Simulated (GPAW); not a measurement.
Entries from a set of simulations; values are calculated unless marked as measured.

### How C absorbs and reflects light

The structure is cubic, space group Fd-3m (No. 227). Conventional cell: a = 3.567 Å, b = 3.567 Å, c = 3.567 Å, α = 90.00°, β = 90.00°, γ = 90.00°. Nearest to C lie 4 C at 1.54 Å.

```xyz
2
Lattice="0.0000 1.7834 1.7834 1.7834 0.0000 1.7834 1.7834 1.7834 0.0000" Properties=species:S:1:pos:R:3 pbc="T T T"
C     2.6751    2.6751    2.6751
C     1.7834    1.7834    1.7834
```

| Item | Value |
| --- | --- |
| method | DFT, LDA, plane-wave PAW (GPAW data sets), scalar-relativistic, RPA, optical limit (and 2 further levels or steps) |
| program | GPAW 26.7.0 |
| settings of one run | response mesh 17×17×17, line width 0.15 eV, local field cutoff 50 eV, cutoff 500 eV, RPA kernel |
| cost | 3 runs, 21 s in all on 1 thread of Arm Neoverse V2, shared host (the runs of this entry) |
| notes | Excitons and phonon-assisted transitions are missing; LDA gaps are as a rule too small, which pulls the onset down and ε∞ up. Distinct maxima of Im ε, read by a parabola through the highest points, lie at 11.00 eV (22), 11.62 eV (21) and 13.49 eV (9.1). |
| electronic dielectric constant ε∞, mean over x, y and z (by symmetry where fewer were run) (RPA) | 5.81 |
| main peak of Im epsilon, first axis | 11.0 eV |

At this level (LDA, RPA) C has ε∞ = 5.81 and n = 2.42 at 1550 nm, and Im ε peaks at 11.0 eV. On the mesh the gap is 4.10 eV and the least direct gap 5.55 eV, so on this mesh the band edges lie at different points.

[Machine, clock and banner lines and Python warnings are left out of the logs.]

[Logs are printed without paths, hosts, clocks, repeated set-up lines and the standing remarks that a program may print on its own settings, such as how far it seeks lower states.]

[Hosts, paths, dates, database ids (printed as entryN), source tags and the programs' standing remarks are cut or masked in the printed files.]
